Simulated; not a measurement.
**Optical spectrum of Be2C, level by level**

Aim: to see which settings the spectrum of Be2C depends on, and what each costs. The cell comes from an older database entry, whose edges can differ from later determinations, mostly by under a per cent.

Main program and level: unnamed code; DFT, PBE, plane-wave PAW, default files, scalar-relativistic, independent-particle optical response without local fields.

Report form: the programs' logs are mostly left out.

The database entry behind the starting cell differs from later determinations by our own check (0.1 to 0.3 % short, probably kX units), so it need not match the best structure at ambient conditions.

In doubt: masses and optical values from hybrid runs of this build are listed as unsure, which bears on optical spectra.

## 1. Starting point

It takes space group Fm-3m (No. 225, cubic). Conventional cell: a = 4.330 Å, b = 4.330 Å, c = 4.330 Å, α = 90.00°, β = 90.00°, γ = 90.00°. Nearest to C lie 8 Be at 1.87 Å. Be has 4 C at 1.87 Å nearest. Farther neighbours are not listed.

## 2. Spectrum

The spectrum is a sum over vertical transitions between filled and empty bands at the fixed density, so many empty bands are needed.

input.yaml reads:

```yaml
crystal:
  lattice:
    - [0.0, 2.165, 2.165]
    - [2.165, 0.0, 2.165]
    - [2.165, 2.165, 0.0]
  atoms:
    - { symbol: C, position: [0.0, 0.0, 0.0] }
    - { symbol: Be, position: [0.75, 0.75, 0.75] }
    - { symbol: Be, position: [0.25, 0.25, 0.25] }
kpoints:
  mp_grid: { grid: [9, 9, 9] }
scf:
  occupations: { method: fixed }
hamiltonian:
  xc: pbe
  pseudopotentials: { kind: paw }
output:
  optics:
    e_range: [0, 20]
    de: 0.05
    sigma: 0.15
    nscf_kmesh: { grid: [10, 10, 10] }
    bands: { spectra_wanted_up_to: 20 }
```

Launch:

```
> dft run input.yaml --threads 4 --pin off --max-ram 8192MiB --backend cpu --events-out ev --progress --plain --runs-dir out
```

The job ended after 2.5 s (4 threads of Arm Neoverse V2, shared host; peak memory 0.39 GiB; 7.3 s of CPU time).

Read-outs, printed or worked out from the files:

```
electronic dielectric constant ε∞, mean over x, y and z (by symmetry where fewer were run) : 7.246
absorption onset, first axis (α over 10⁴ cm⁻¹, or the direct gap if that lies higher)      : 4.135 eV
main peak of Im epsilon, first axis                                                        : 7.374 eV
least direct gap on the mesh                                                               : 4.135 eV
bands summed                                                                               : 16
spectra valid up to                                                                        : 26.29 eV
program's estimate of the k-sum error in Im epsilon                                        : 0.11 %
electrons in the f-sum                                                                     : 7.170
```

The Im ε, any direction by photon energy; read off at these points:

```
photon energy (eV)  Im ε, any direction
              3.50                    0
              4.00               0.0737
              4.50                 2.01
              5.00                 2.85
              5.50                 3.51
              6.00                 5.58
              6.50                 9.97
              7.00                 23.2
              7.35                 34.2
              7.50                 30.4
              8.00                 14.9
              8.50                 10.7
              9.00                 8.76
              9.50                 6.87
             10.00                 5.74
             10.50                 5.27
             11.00                 4.31
             11.50                 3.50
             12.00                 2.85
             12.50                 2.38
             13.00                 2.04
             13.50                 1.65
             14.00                 1.41
             14.50                 1.24
             15.00                 1.09
             15.50                0.952
             16.00                0.784
             16.50                0.697
             17.00                0.633
             17.50                0.553
             18.00                0.482
             18.50                0.455
             19.00                0.360
             19.50                0.329
             20.00                0.304
```

The Im ε, any direction has its highest peak at 7.35 eV. 

## 3. Base functional on a coarse mesh, 9×9×9

To tell the functional's effect from that of the sum over k, the base functional is repeated as a sum at the points of a coarse mesh.

input.yaml, the sections that differ from step 2:

```yaml
kpoints:
  mp_grid: { grid: [7, 7, 7] }
scf:
  occupations: { method: fixed }
  n_extra_bands: 14
output:
  optics:
    e_range: [0, 12]
    de: 0.05
    sigma: 0.2
    nscf_kmesh: { grid: [9, 9, 9] }
    kdotp_interpolation: "off"
    bands: scf
# crystal, hamiltonian: as in step 2
```

Elapsed: 0.92 s, on 4 threads; peak memory 0.24 GiB; 2.3 s of CPU time.

Numbers from this step:

* electronic dielectric constant ε∞, mean over x, y and z (by symmetry where fewer were run): 7.262
* least direct gap on the mesh: 4.134 eV
* bands summed: 18
* spectra valid up to: 28.62 eV
* electrons in the f-sum: 7.287

The sum runs over mesh points 0.28 Å⁻¹ apart with no interpolation, so peaks are partly noise of the mesh and static values carry its error.

The runs together. Table of Im ε by photon energy; read off at these points:

```
photon energy (eV)  base run  base functional on a coarse mesh, 9×9×9
              3.50         0                                   7.9e-5
              4.00    0.0737                                     1.18
              4.50      2.01                                   0.0696
              5.00      2.85                                     5.24
              5.50      3.51                                     3.56
              6.00      5.58                                     5.69
              6.50      9.97                                     13.7
              7.00      23.2                                     24.1
              7.30      33.1                                     38.9
              7.35      34.2                                     37.0
              7.50      30.4                                     23.1
              8.00      14.9                                     9.03
              8.50      10.7                                     14.6
              8.85      9.35                                     17.3
              9.00      8.76                                     15.9
              9.50      6.87                                     6.59
             10.00      5.74                                     3.58
             10.50      5.27                                     6.13
             11.00      4.31                                     1.26
             11.50      3.50                                     3.47
             12.00      2.85                                     2.73
             12.50      2.38                                        -
             13.00      2.04                                        -
             13.50      1.65                                        -
             14.00      1.41                                        -
             14.50      1.24                                        -
             15.00      1.09                                        -
             15.50     0.952                                        -
             16.00     0.784                                        -
             16.50     0.697                                        -
             17.00     0.633                                        -
             17.50     0.553                                        -
             18.00     0.482                                        -
             18.50     0.455                                        -
             19.00     0.360                                        -
             19.50     0.329                                        -
             20.00     0.304                                        -
```

ε∞ goes from 7.25 to 7.26 and the least direct gap hardly moves (4.135 to 4.134 eV), in 37 % of the base run's time. The lines are 0.2 eV wide here and 0.15 eV there, which moves peaks by itself. This run lacks the estimate for the higher bands; the summed bands alone gave 7.23 in the other.

## 4. Hybrid HSE06

With a share of exact exchange the empty bands move up; the electron-hole attraction is still left out at this level.

This step: DFT, HSE06, plane-wave PAW, default files, scalar-relativistic, independent-particle optical response without local fields.

input.yaml: that of step 3 with these lines changed.

```diff
@@ -15,3 +15,3 @@
 hamiltonian:
-  xc: pbe
+  xc: hse06
   pseudopotentials: { kind: paw }
@@ -23,3 +23,2 @@
     nscf_kmesh: { grid: [9, 9, 9] }
-    kdotp_interpolation: "off"
     bands: scf
```

Wall time 3.4 min (4 threads); peak memory 0.84 GiB; 13 min of CPU time.

This step gave:

```
electronic dielectric constant ε∞, mean over x, y and z (by symmetry where fewer were run) : 6.146
least direct gap on the mesh                                                               : 5.130 eV
spectra valid up to                                                                        : 27.46 eV
electrons in the f-sum                                                                     : 8.207
```

The sum runs over mesh points 0.28 Å⁻¹ apart with no interpolation, so peaks are partly noise of the mesh and static values carry its error.

The runs together. The Im ε by photon energy; read off at these points:

```
photon energy (eV)  yardstick  hybrid HSE06
             3.500     7.9e-5             0
             3.750     0.0461             0
             4.000       1.18             0
             4.250       1.32             0
             4.500     0.0696        7.8e-5
             4.750      0.671        0.0426
             5.000       5.24          1.03
             5.100       5.78          1.53
             5.250       4.78          1.09
             5.500       3.56        0.0519
             5.750       3.46         0.284
             6.000       5.69          3.83
             6.250       4.60          4.37
             6.500       13.7          3.92
             6.750       18.7          1.26
             7.000       24.1          4.89
             7.250       38.6          3.49
             7.300       38.9          3.01
             7.500       23.1          5.90
             7.750       6.79          13.5
             8.000       9.03          17.7
             8.250       11.0          21.8
             8.500       14.6          34.6
             8.550       15.6          34.7
             8.750       17.1          20.4
             8.850       17.3          12.2
             9.000       15.9          6.02
             9.250       8.02          7.59
             9.500       6.59          9.37
             9.750       5.25          11.6
            10.000       3.58          15.3
            10.250       7.12          16.0
            10.300       7.48          15.8
            10.500       6.13          11.0
            10.750       3.01          6.71
            11.000       1.26          5.51
            11.250       2.26          4.64
            11.500       3.47          3.49
            11.750       3.64          7.14
            12.000       2.73          5.76
```

Against “base functional on a coarse mesh, 9×9×9”: ε∞ goes from 7.26 to 6.15 and the least direct gap goes from 4.13 to 5.13 eV, at 221 times that run's time.

## 5. Functional LDA

The cell stays as it is, so only the potential changes with the functional.

This step: DFT, LDA, plane-wave PAW, default files, scalar-relativistic, independent-particle optical response without local fields.

input.yaml reads:

```yaml
crystal:
  lattice:
    - [0.0, 2.165, 2.165]
    - [2.165, 0.0, 2.165]
    - [2.165, 2.165, 0.0]
  atoms:
    - { symbol: C, position: [0.0, 0.0, 0.0] }
    - { symbol: Be, position: [0.75, 0.75, 0.75] }
    - { symbol: Be, position: [0.25, 0.25, 0.25] }
kpoints:
  mp_grid: { grid: [9, 9, 9] }
scf:
  occupations: { method: fixed }
hamiltonian:
  xc: lda
  pseudopotentials: { kind: paw }
output:
  optics:
    e_range: [0, 20]
    de: 0.05
    sigma: 0.15
    nscf_kmesh: { grid: [10, 10, 10] }
    bands: { spectra_wanted_up_to: 20 }
```

Run time: 2.6 s. Hardware: 4 threads; peak memory 0.39 GiB; 7.2 s of CPU time.

Read-outs, printed or worked out from the files:

* electronic dielectric constant ε∞, mean over x, y and z (by symmetry where fewer were run): 7.273
* absorption onset, first axis (α over 10⁴ cm⁻¹, or the direct gap if that lies higher): 4.029 eV
* main peak of Im epsilon, first axis: 7.383 eV
* least direct gap on the mesh: 4.029 eV
* bands summed: 16
* spectra valid up to: 26.23 eV
* electrons in the f-sum: 7.157

The Im ε has structure finer than the step of the table below, so its rows give means over 1 eV, whole bins alone (the curve runs from 0 to 20 eV). Peaks (eV: height): base run 7.3: 34.2; functional LDA 7.4: 32.7.

The runs together. Im ε against photon energy; means over each step:

```
photon energy (eV)  base run  functional LDA
                 3         0               0
                 4     0.528           0.768
                 5      2.82            2.98
                 6      5.89            6.02
                 7      22.9            22.8
                 8      16.5            16.2
                 9      8.72            8.57
                10      5.84            5.76
                11      4.36            4.37
                12      2.86            2.87
                13      2.03            2.03
                14      1.42            1.42
                15      1.10            1.10
                16     0.799           0.798
                17     0.631           0.625
                18     0.491           0.492
                19     0.377           0.369
```

ε∞ goes from 7.25 to 7.27, the least direct gap goes from 4.14 to 4.03 eV, the onset goes from 4.14 to 4.03 eV and the main peak hardly moves (7.374 to 7.383 eV), at about the same cost.

## 6. Cost and result

Times are for 4 threads of Arm Neoverse V2, shared host. Results by setting:

```
no.                                                        run  electronic dielectric constant ε∞, mean over x, y and z (by symmetry where fewer were run)  least direct gap on the mesh (eV)     time  memory (GiB)
  1                                                   spectrum                                                                                       7.246                              4.135    2.5 s          0.39
  2  base functional on a coarse mesh, 9×9×9 (k not converged)                                                                                       7.262                              4.134   0.92 s          0.24
  3                             hybrid HSE06 (k not converged)                                                                                       6.146                              5.130  3.4 min          0.84
  4                                             functional LDA                                                                                       7.273                              4.029    2.6 s          0.39
```

## 7. Summary of results

| Item | Value |
| --- | --- |
| electronic dielectric constant ε∞, mean over x, y and z (by symmetry where fewer were run) (independent particles) | 7.25 |
| absorption onset, first axis (α over 10⁴ cm⁻¹, or the direct gap if that lies higher) | 4.14 eV |
| main peak of Im epsilon, first axis | 7.37 eV |

What this shows: ε∞ moves most in “hybrid HSE06, against base functional on a coarse mesh, 9×9×9” (-15 %). It changes by under 1 % in “functional LDA”. Lines 0.15 eV wide carry a tail of absorption under the direct gap, past the threshold already at 4.05 eV. Across the runs of step 6 the electronic dielectric constant ε∞, mean over x, y and z (by symmetry where fewer were run) runs from 6.15 (hybrid HSE06 (k not converged)) to 7.27 (functional LDA), while the wall time spans a factor of 221. Excitons and phonon-assisted transitions are missing, and so are local fields; PBE gaps are as a rule too small, which pulls the onset down and ε∞ up. In the base run ε includes the program's bounded estimate of what the bands above those summed add.

[Logs are printed without paths, hosts, clocks, repeated set-up lines and the standing remarks that a program may print on its own settings, such as how far it seeks lower states.]

[Hosts, paths, dates, database ids (printed as entryN), source tags and the programs' standing remarks are cut or masked in the printed files.]
